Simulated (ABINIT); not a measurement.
# GeS (Pnma): G0W0 on several meshes in ABINIT, part 2 of 2

Wanted: mesh dependence and cost of G0W0 for GeS (Pnma).

ABINIT 10.8.3; PBE and many-body steps on it, plane waves. Known limits of the many-body steps: not at the basis limit; no spin-orbit coupling; coarse k mesh.

So far. Step 4 (1×4×2): The gap on the mesh goes from 1.13 eV to 1.67 eV, a correction of +0.54 eV. Step 5 (Empty states on the mesh, 1×2×2 mesh, 104 bands): On this mesh the gap is 1.131 eV.

## 7. 1×2×2

This step: G0W0 on PBE, plane waves, norm-conserving pseudopotentials.

Input file run.abi:

```
acell 3*1.0 Angstrom
rprim 
  10.481000000000 0.000000000000 0.000000000000
  0.000000000000 3.646000000000 0.000000000000
  0.000000000000 0.000000000000 4.299000000000
ntypat 2
znucl 32 16
natom 8
typat 1 1 1 1 2 2 2 2
xred 
  0.122100000000 0.250000000000 0.127700000000
  0.377900000000 0.750000000000 0.627700000000
  0.622100000000 0.250000000000 0.372300000000
  0.877900000000 0.750000000000 0.872300000000
  0.849500000000 0.250000000000 0.502300000000
  0.650500000000 0.750000000000 0.002300000000
  0.349500000000 0.250000000000 0.997700000000
  0.150500000000 0.750000000000 0.497700000000
pp_dirpath "pseudos"
pseudos "Ge.upf, S.upf"
ecut 56
ngkpt 1 2 2
nshiftk 1
shiftk 0 0 0
kptopt 1
chksymbreak 0
istwfk *1
occopt 1
irdwfk 1
optdriver 4
nband 96
gwcalctyp 0
ecutsigx 56
symsigma 1
nkptgw 4
kptgw 
  0.0000000000 0.0000000000 0.0000000000
  0.0000000000 0.5000000000 0.0000000000
  0.0000000000 0.0000000000 0.5000000000
  0.0000000000 0.5000000000 0.5000000000
bdgw 
  55 58
  55 58
  55 58
  55 58
ecuteps 1.87
irdscr 1
ppmodel 1
indata_prefix "in"
outdata_prefix "out"
tmpdata_prefix "tmp"
```

Run with:

```
OMP_NUM_THREADS=1 mpirun -n 4 abinit run.abi > log
```

Numbers of over 12 decimals in the logs are rounded to 6 here.

Log:

```text
.Version 10.8.3 of ABINIT. v10.8.2 released Aug 2026.

 Symmetries : space group Pn m a (# 62); Bravais oP (primitive ortho.)
[... echo of the input left out ...]
== DATASET  1 ==================================================================
-   mpi_nproc: 4, omp_nthreads: 1 (-1 if OMP is not activated)

--- !DatasetInfo
iteration_state: {dtset: 1, }
dimensions: {natom: 8, nkpt: 4, mband: 96, nsppol: 1, nspinor: 1, nspden: 1, mpw: 22228, }
cutoff_energies: {ecut:  56.0, pawecutdg:  -1.0, }
electrons: {nelect:   1.12000000E+02, charge:   0.00000000E+00, occopt:   1.00000000E+00, tsmear:   1.00000000E-02, }

 SIGMA: Calculation of the GW corrections

 Based on a program developped by R.W. Godby, V. Olevano, G. Onida, and L. Reining.
 Incorporated in ABINIT by V. Olevano, G.-M. Rignanese, and M. Torrent.
.Using double precision arithmetic ; gwpc =  8

[... cell and pseudopotentials left out ...]
--------------------------------------------------------------------------------

 ==== K-mesh for the wavefunctions ====
 Number of points in the irreducible wedge :     4
[... list of points left out ...]
 Together with  8 symmetry operations and time-reversal symmetry
 yields     4 points in the full Brillouin Zone.

 ==== Q-mesh for screening function ====
 Number of points in the irreducible wedge :     4
[... list of points left out ...]
 Together with  8 symmetry operations and time-reversal symmetry
 yields     4 points in the full Brillouin Zone.

 vcoul_init : cutoff-mode = AUXILIARY_FUNCTION
 q-points for optical limit:   1
     1)      0.000010    0.000020    0.000030
 setmesh: FFT mesh size selected  =   144x   50x   60
          total number of points  =       432000

 Number of electrons calculated from density =  112.0000; Expected =  112.0000
[...]
55   4.583 -12.827 -15.429   2.968   0.776  -0.288 -12.542   0.285   4.868
       56   5.423 -13.497 -15.640   2.721   0.779  -0.283 -13.046   0.450   5.874
       57   6.554 -11.373  -7.282  -2.911   0.798  -0.253 -10.431   0.942   7.495
[...]
--- !SelfEnergy_ee
iteration_state: {dtset: 1, }
kpoint     : [   0.000,    0.500,    0.000, ]
spin       : 1
KS_gap     :    2.671
QP_gap     :    3.180
Delta_QP_KS:    0.509
data: !SigmaeeData |
     Band     E0 <VxcDFT>   SigX SigC(E0)      Z dSigC/dE  Sig(E)    E-E0       E
[...]
--- !SelfEnergy_ee
iteration_state: {dtset: 1, }
kpoint     : [   0.000,    0.000,    0.500, ]
spin       : 1
KS_gap     :    1.923
QP_gap     :    2.409
Delta_QP_KS:    0.486
data: !SigmaeeData |
     Band     E0 <VxcDFT>   SigX SigC(E0)      Z dSigC/dE  Sig(E)    E-E0       E
[...]
--- !SelfEnergy_ee
iteration_state: {dtset: 1, }
kpoint     : [   0.000,    0.500,    0.500, ]
spin       : 1
KS_gap     :    4.532
QP_gap     :    5.447
Delta_QP_KS:    0.915
data: !SigmaeeData |
     Band     E0 <VxcDFT>   SigX SigC(E0)      Z dSigC/dE  Sig(E)    E-E0       E
[...]
57   8.580 -11.963  -7.421  -3.109   0.793  -0.261 -10.827   1.136   9.717
       58   8.580 -11.963  -7.421  -3.109   0.793  -0.261 -10.827   1.136   9.717

 New Fermi energy :        2.369690E-01 Ha ,    6.448256E+00 eV

 === QP Band Gaps ===
  >>>> For spin  1
   Minimum direct gap =   1.6218 [eV], located at k-point      :   0.0000  0.0000  0.0000
   Fundamental gap    =   1.6218 [eV], Top of valence bands at :   0.0000  0.0000  0.0000
                                       Bottom of conduction at :   0.0000  0.0000  0.0000

== END DATASET(S) ==============================================================
================================================================================

 -outvars: echo values of variables after computation  --------
           etotal      0.0000000000E+00
            nband          96
             nkpt           4
          spgroup          62
 [... the other variables as echoed above ...]

 Calculation completed.
```

Run time: 12 s. Hardware: 4 MPI ranks of Arm Neoverse V2, shared host; peak memory 2.7 GiB; 49 s of CPU time.

Numbers from this step:

| Item | Value |
| --- | --- |
| G0W0 gap on the mesh | 1.621 eV |
| starting gap on the mesh | 1.131 eV |
| k of the valence top | 0, 0, 0 |
| k of the conduction bottom | 0, 0, 0 |
| Z at the valence top | 0.779 |
| Z at the conduction bottom | 0.798 |
| least direct G0W0 gap on the computed points | 1.621 eV |

Against G0W0 in ABINIT (1×4×2 mesh, 96 bands, screening to 50.9 eV, Godby-Needs plasmon pole), the gap moves by −0.051 eV.

## 8. Empty states on the mesh, 1×4×4 mesh, 104 bands

This step: DFT, PBE, plane waves, norm-conserving pseudopotentials.

run.abi: that of step 7 with these lines changed.

```diff
@@ -21,3 +21,3 @@
 ecut 56
-ngkpt 1 2 2
+ngkpt 1 4 4
 nshiftk 1
@@ -26,24 +26,10 @@
 chksymbreak 0
+iscf -2
+irdden 1
 istwfk *1
-occopt 1
-irdwfk 1
-optdriver 4
-nband 96
-gwcalctyp 0
-ecutsigx 56
-symsigma 1
-nkptgw 4
-kptgw 
-  0.0000000000 0.0000000000 0.0000000000
-  0.0000000000 0.5000000000 0.0000000000
-  0.0000000000 0.0000000000 0.5000000000
-  0.0000000000 0.5000000000 0.5000000000
-bdgw 
-  55 58
-  55 58
-  55 58
-  55 58
-ecuteps 1.87
-irdscr 1
-ppmodel 1
+nband 104
+nbdbuf 8
+tolwfr 1e-09
+nstep 60
+prtvol 0
 indata_prefix "in"
```

Log:

```text
.Version 10.8.3 of ABINIT. v10.8.2 released Aug 2026.

 Symmetries : space group Pn m a (# 62); Bravais oP (primitive ortho.)
[... echo of the input left out ...]
== DATASET  1 ==================================================================
-   mpi_nproc: 4, omp_nthreads: 1 (-1 if OMP is not activated)

--- !DatasetInfo
iteration_state: {dtset: 1, }
dimensions: {natom: 8, nkpt: 9, mband: 104, nsppol: 1, nspinor: 1, nspden: 1, mpw: 22228, }
cutoff_energies: {ecut:  56.0, pawecutdg:  -1.0, }
[...]
0.71209    0.72046    0.74312    0.74746    0.77368    0.79386    0.81533    0.81752
   0.82409    0.86299    0.87309    0.88708    0.89604    0.91813    0.92399    0.93087
 prteigrs : prtvol=0 or 1, do not print more k-points.

== END DATASET(S) ==============================================================
================================================================================

 -outvars: echo values of variables after computation  --------
            nband         104
             nkpt           9
          spgroup          62
 [... the other variables as echoed above ...]

 Calculation completed.
```

Wall time 3.6 min (4 MPI ranks); peak memory 0.76 GiB.

Numbers from this step:

```
gap                                                           : 1.131 eV
k of the valence top                                          : 0, 0, 0
k of the conduction bottom                                    : 0, 0, 0
least direct gap                                              : 1.131 eV
k points computed                                             : 9
lowest point of the top converged band, above the valence top : 15.72 eV
```

On this mesh the gap is 1.131 eV.

## 9. Screening, 1×4×4 mesh, 96 bands, screening to 50.9 eV

This step: RPA screening on PBE, plane waves, norm-conserving pseudopotentials.

run.abi: that of step 8 with these lines changed.

```diff
@@ -26,10 +26,11 @@
 chksymbreak 0
-iscf -2
-irdden 1
 istwfk *1
-nband 104
-nbdbuf 8
-tolwfr 1e-09
-nstep 60
-prtvol 0
+occopt 1
+irdwfk 1
+optdriver 3
+nband 96
+ecuteps 1.87
+inclvkb 2
+awtr 1
+symchi 1
 indata_prefix "in"
```

Log:

```text
.Version 10.8.3 of ABINIT. v10.8.2 released Aug 2026.

 Symmetries : space group Pn m a (# 62); Bravais oP (primitive ortho.)
[... echo of the input left out ...]
== DATASET  1 ==================================================================
-   mpi_nproc: 4, omp_nthreads: 1 (-1 if OMP is not activated)

--- !DatasetInfo
iteration_state: {dtset: 1, }
dimensions: {natom: 8, nkpt: 9, mband: 96, nsppol: 1, nspinor: 1, nspden: 1, mpw: 22228, }
cutoff_energies: {ecut:  56.0, pawecutdg:  -1.0, }
[...]
--------------------------------------------------------------------------------
[... chi0 elements left out ...]
 For q-point:  0.000010 0.000020 0.000030
  dielectric constant =  11.9470
  dielectric constant without local fields =  13.6428

  Average fulfillment of the sum rule on Im[epsilon] for q-point    1 :     22.81  [%]
[... wings left out ...]
  q-point number  2        q = ( 0.000000, 0.250000, 0.000000) [r.l.u.]
--------------------------------------------------------------------------------
[... chi0 elements left out ...]
  Average fulfillment of the sum rule on Im[epsilon] for q-point    2 :     25.20  [%]

 [... 7 further q-points ...]
```

Wall time 3.1 min (4 MPI ranks); peak memory 5.4 GiB; 12 min of CPU time.

Numbers from this step:

```
ε∞ with local fields, on this mesh, along the program's q direction : 11.95
the same without local fields                                       : 13.64
plasma frequency                                                    : 30.66 eV
plane waves in the screening matrix                                 : 137
```

## 10. 1×4×4

This step: G0W0 on PBE, plane waves, norm-conserving pseudopotentials.

run.abi: that of step 9 with these lines changed.

```diff
@@ -29,8 +29,21 @@
 irdwfk 1
-optdriver 3
+optdriver 4
 nband 96
+gwcalctyp 0
+ecutsigx 56
+symsigma 1
+nkptgw 4
+kptgw 
+  0.0000000000 0.0000000000 0.0000000000
+  0.0000000000 0.5000000000 0.0000000000
+  0.0000000000 0.0000000000 0.5000000000
+  0.0000000000 0.5000000000 0.5000000000
+bdgw 
+  55 58
+  55 58
+  55 58
+  55 58
 ecuteps 1.87
-inclvkb 2
-awtr 1
-symchi 1
+irdscr 1
+ppmodel 1
 indata_prefix "in"
```

Log:

```text
.Version 10.8.3 of ABINIT. v10.8.2 released Aug 2026.

 Symmetries : space group Pn m a (# 62); Bravais oP (primitive ortho.)
[... echo of the input left out ...]
== DATASET  1 ==================================================================
-   mpi_nproc: 4, omp_nthreads: 1 (-1 if OMP is not activated)

--- !DatasetInfo
iteration_state: {dtset: 1, }
dimensions: {natom: 8, nkpt: 9, mband: 96, nsppol: 1, nspinor: 1, nspden: 1, mpw: 22228, }
cutoff_energies: {ecut:  56.0, pawecutdg:  -1.0, }
[...]
Band     E0 <VxcDFT>   SigX SigC(E0)      Z dSigC/dE  Sig(E)    E-E0       E
[...]
57   8.580 -11.958  -7.385  -2.987   0.796  -0.256 -10.694   1.263   9.844
       58   8.580 -11.958  -7.385  -2.987   0.796  -0.256 -10.694   1.263   9.844

== END DATASET(S) ==============================================================
================================================================================

 -outvars: echo values of variables after computation  --------
           etotal      0.0000000000E+00
            nband          96
             nkpt           9
          spgroup          62
 [... the other variables as echoed above ...]

 Calculation completed.
```

Elapsed: 22 s, on 4 MPI ranks; peak memory 4.8 GiB; 87 s of CPU time.

Numbers from this step:

| Property | Result |
| --- | --- |
| G0W0 gap on the mesh | 1.688 eV |
| starting gap on the mesh | 1.131 eV |
| k of the valence top | 0, 0, 0 |
| k of the conduction bottom | 0, 0, 0 |
| least direct G0W0 gap on the computed points | 1.688 eV |

Against G0W0 in ABINIT (1×4×2 mesh, 96 bands, screening to 50.9 eV, Godby-Needs plasmon pole), the gap moves by +0.016 eV.

## 11. Empty states on the mesh, 2×4×4 mesh, 104 bands

This step: DFT, PBE, plane waves, norm-conserving pseudopotentials.

run.abi: that of step 10 with these lines changed.

```diff
@@ -21,3 +21,3 @@
 ecut 56
-ngkpt 1 4 4
+ngkpt 2 4 4
 nshiftk 1
@@ -26,24 +26,10 @@
 chksymbreak 0
+iscf -2
+irdden 1
 istwfk *1
-occopt 1
-irdwfk 1
-optdriver 4
-nband 96
-gwcalctyp 0
-ecutsigx 56
-symsigma 1
-nkptgw 4
-kptgw 
-  0.0000000000 0.0000000000 0.0000000000
-  0.0000000000 0.5000000000 0.0000000000
-  0.0000000000 0.0000000000 0.5000000000
-  0.0000000000 0.5000000000 0.5000000000
-bdgw 
-  55 58
-  55 58
-  55 58
-  55 58
-ecuteps 1.87
-irdscr 1
-ppmodel 1
+nband 104
+nbdbuf 8
+tolwfr 1e-09
+nstep 60
+prtvol 0
 indata_prefix "in"
```

Log:

```text
.Version 10.8.3 of ABINIT. v10.8.2 released Aug 2026.

 Symmetries : space group Pn m a (# 62); Bravais oP (primitive ortho.)
[... echo of the input left out ...]
== DATASET  1 ==================================================================
-   mpi_nproc: 4, omp_nthreads: 1 (-1 if OMP is not activated)

--- !DatasetInfo
iteration_state: {dtset: 1, }
dimensions: {natom: 8, nkpt: 18, mband: 104, nsppol: 1, nspinor: 1, nspden: 1, mpw: 22228, }
cutoff_energies: {ecut:  56.0, pawecutdg:  -1.0, }
[...]
0.71209    0.72046    0.74312    0.74746    0.77368    0.79386    0.81533    0.81752
   0.82409    0.86299    0.87309    0.88708    0.89604    0.91813    0.92399    0.93087
 prteigrs : prtvol=0 or 1, do not print more k-points.

== END DATASET(S) ==============================================================
================================================================================

 -outvars: echo values of variables after computation  --------
            nband         104
             nkpt          18
          spgroup          62
 [... the other variables as echoed above ...]

 Calculation completed.
```

Run time: 5.7 min. Hardware: 4 MPI ranks; peak memory 1.1 GiB.

Numbers from this step:

```
gap                                                           : 1.131 eV
k of the valence top                                          : 0, 0, 0
k of the conduction bottom                                    : 0, 0, 0
least direct gap                                              : 1.131 eV
k points computed                                             : 18
lowest point of the top converged band, above the valence top : 15.72 eV
```

On this mesh the gap is 1.131 eV.

## 12. Screening, 2×4×4 mesh, 96 bands, screening to 50.9 eV

This step: RPA screening on PBE, plane waves, norm-conserving pseudopotentials.

run.abi: that of step 11 with these lines changed.

```diff
@@ -26,10 +26,11 @@
 chksymbreak 0
-iscf -2
-irdden 1
 istwfk *1
-nband 104
-nbdbuf 8
-tolwfr 1e-09
-nstep 60
-prtvol 0
+occopt 1
+irdwfk 1
+optdriver 3
+nband 96
+ecuteps 1.87
+inclvkb 2
+awtr 1
+symchi 1
 indata_prefix "in"
@@ -37 +38,2 @@
 tmpdata_prefix "tmp"
+gwmem 10
```

Log:

```text
.Version 10.8.3 of ABINIT. v10.8.2 released Aug 2026.

 Symmetries : space group Pn m a (# 62); Bravais oP (primitive ortho.)
[... echo of the input left out ...]
== DATASET  1 ==================================================================
-   mpi_nproc: 4, omp_nthreads: 1 (-1 if OMP is not activated)

--- !DatasetInfo
iteration_state: {dtset: 1, }
dimensions: {natom: 8, nkpt: 18, mband: 96, nsppol: 1, nspinor: 1, nspden: 1, mpw: 22228, }
cutoff_energies: {ecut:  56.0, pawecutdg:  -1.0, }
[...]
--------------------------------------------------------------------------------
[... chi0 elements left out ...]
 For q-point:  0.000010 0.000020 0.000030
  dielectric constant =  11.3711
  dielectric constant without local fields =  12.9790

  Average fulfillment of the sum rule on Im[epsilon] for q-point    1 :     22.89  [%]
[... wings left out ...]
  q-point number  2        q = ( 0.500000, 0.000000, 0.000000) [r.l.u.]
--------------------------------------------------------------------------------
[... chi0 elements left out ...]
  Average fulfillment of the sum rule on Im[epsilon] for q-point    2 :     29.25  [%]

 [... 16 further q-points ...]
```

Run time: 12 min. Hardware: 4 MPI ranks; peak memory 2.8 GiB.

This step gave:

| Quantity | Value |
| --- | --- |
| ε∞ with local fields, on this mesh, along the program's q direction | 11.37 |
| the same without local fields | 12.98 |
| plasma frequency | 30.66 eV |
| plane waves in the screening matrix | 137 |

## 13. 2×4×4

This step: G0W0 on PBE, plane waves, norm-conserving pseudopotentials.

run.abi: that of step 12 with these lines changed.

```diff
@@ -29,8 +29,29 @@
 irdwfk 1
-optdriver 3
+optdriver 4
 nband 96
+gwcalctyp 0
+ecutsigx 56
+symsigma 1
+nkptgw 8
+kptgw 
+  0.0000000000 0.0000000000 0.0000000000
+  0.5000000000 0.0000000000 0.0000000000
+  0.0000000000 0.5000000000 0.0000000000
+  0.5000000000 0.5000000000 0.0000000000
+  0.0000000000 0.0000000000 0.5000000000
+  0.5000000000 0.0000000000 0.5000000000
+  0.0000000000 0.5000000000 0.5000000000
+  0.5000000000 0.5000000000 0.5000000000
+bdgw 
+  55 58
+  55 58
+  55 58
+  53 60
+  55 58
+  55 58
+  55 58
+  53 60
 ecuteps 1.87
-inclvkb 2
-awtr 1
-symchi 1
+irdscr 1
+ppmodel 1
 indata_prefix "in"
```

Log:

```text
.Version 10.8.3 of ABINIT. v10.8.2 released Aug 2026.

 Symmetries : space group Pn m a (# 62); Bravais oP (primitive ortho.)
[... echo of the input left out ...]
== DATASET  1 ==================================================================
-   mpi_nproc: 4, omp_nthreads: 1 (-1 if OMP is not activated)

--- !DatasetInfo
iteration_state: {dtset: 1, }
dimensions: {natom: 8, nkpt: 18, mband: 96, nsppol: 1, nspinor: 1, nspden: 1, mpw: 22228, }
cutoff_energies: {ecut:  56.0, pawecutdg:  -1.0, }
[...]
Band     E0 <VxcDFT>   SigX SigC(E0)      Z dSigC/dE  Sig(E)    E-E0       E
[...]
59   8.270 -11.377  -7.172  -2.746   0.807  -0.239 -10.200   1.177   9.447
       60   8.270 -11.377  -7.172  -2.746   0.807  -0.239 -10.200   1.177   9.447

== END DATASET(S) ==============================================================
================================================================================

 -outvars: echo values of variables after computation  --------
           etotal      0.0000000000E+00
            nband          96
             nkpt          18
          spgroup          62
 [... the other variables as echoed above ...]

 Calculation completed.
```

Elapsed: 92 s, on 4 MPI ranks; peak memory 1.8 GiB; 6.1 min of CPU time.

This step gave:

* G0W0 gap on the mesh: 1.636 eV
* starting gap on the mesh: 1.131 eV
* k of the valence top: 0, 0, 0
* k of the conduction bottom: 0, 0, 0
* least direct G0W0 gap on the computed points: 1.636 eV

Against G0W0 in ABINIT (1×4×2 mesh, 96 bands, screening to 50.9 eV, Godby-Needs plasmon pole), the gap moves by −0.036 eV.

## 14. Side by side

Times are wall times on 4 MPI ranks of Arm Neoverse V2, shared host, good to a factor of about two. A run's time includes the screening step that it read.

| run | mesh | bands | screening cutoff (eV) | DFT gap (eV) | gap on the mesh (eV) | direct (eV) | ε∞ used | time |
| --- | --- | --- | --- | --- | --- | --- | --- | --- |
| 1×4×2 | 1×4×2 | 96 | 50.9 | 1.131 | 1.672 | 1.672 | 11.98 | 1.9 min |
| 1×2×2 | 1×2×2 | 96 | 50.9 | 1.131 | 1.621 | 1.621 | 13.04 | 77 s |
| 1×4×4 | 1×4×4 | 96 | 50.9 | 1.131 | 1.688 | 1.688 | 11.95 | 3.4 min |
| 2×4×4 | 2×4×4 | 96 | 50.9 | 1.131 | 1.636 | 1.636 | 11.37 | 14 min |

## 15. Results

| Quantity | Value |
| --- | --- |
| 1×4×2 | 1.672 eV |
| 1×2×2 | 1.621 eV |
| 1×4×4 | 1.688 eV |
| 2×4×4 | 1.636 eV |
| known limits | not at the basis limit; no spin-orbit coupling; coarse k mesh |

In words: 1×2×2: −0.051 eV against 1×4×2. 1×4×4: +0.016 eV against 1×4×2. 2×4×4: −0.036 eV against 1×4×2. Bands and cutoff are finite, so the gap is not at the basis limit. The miss can reach some tenths of an eV and take either sign; the mesh is an error of its own. The 1×4×2 mesh is coarse for this cell, which bears on the long-range parts of exchange and screening. The many-body steps are scalar-relativistic: spin-orbit coupling is not in them.

[Paths, hosts, dates, memory and timing lines, banners, echoed tables and standing remarks are left out of the program output.]

[Logs are printed without paths, hosts, clocks, repeated set-up lines and the standing remarks that a program may print on its own settings, such as how far it seeks lower states.]

[Runs of the session that timed out or met a known fault of the program may be left out.]

[Hosts, paths, dates, database ids (printed as entryN), source tags and the programs' standing remarks are cut or masked in the printed files.]

[G0W0 gaps are taken among the corrected bands and points alone; a level outside them can change the order at an edge.]

[Where the unnamed code stands beside ABINIT at settings called matched, ABINIT's density can come from a denser mesh and the files from another edition; pairs whose starting gaps differed by over 0.03 eV were left out, so agreement reads better than it is.]
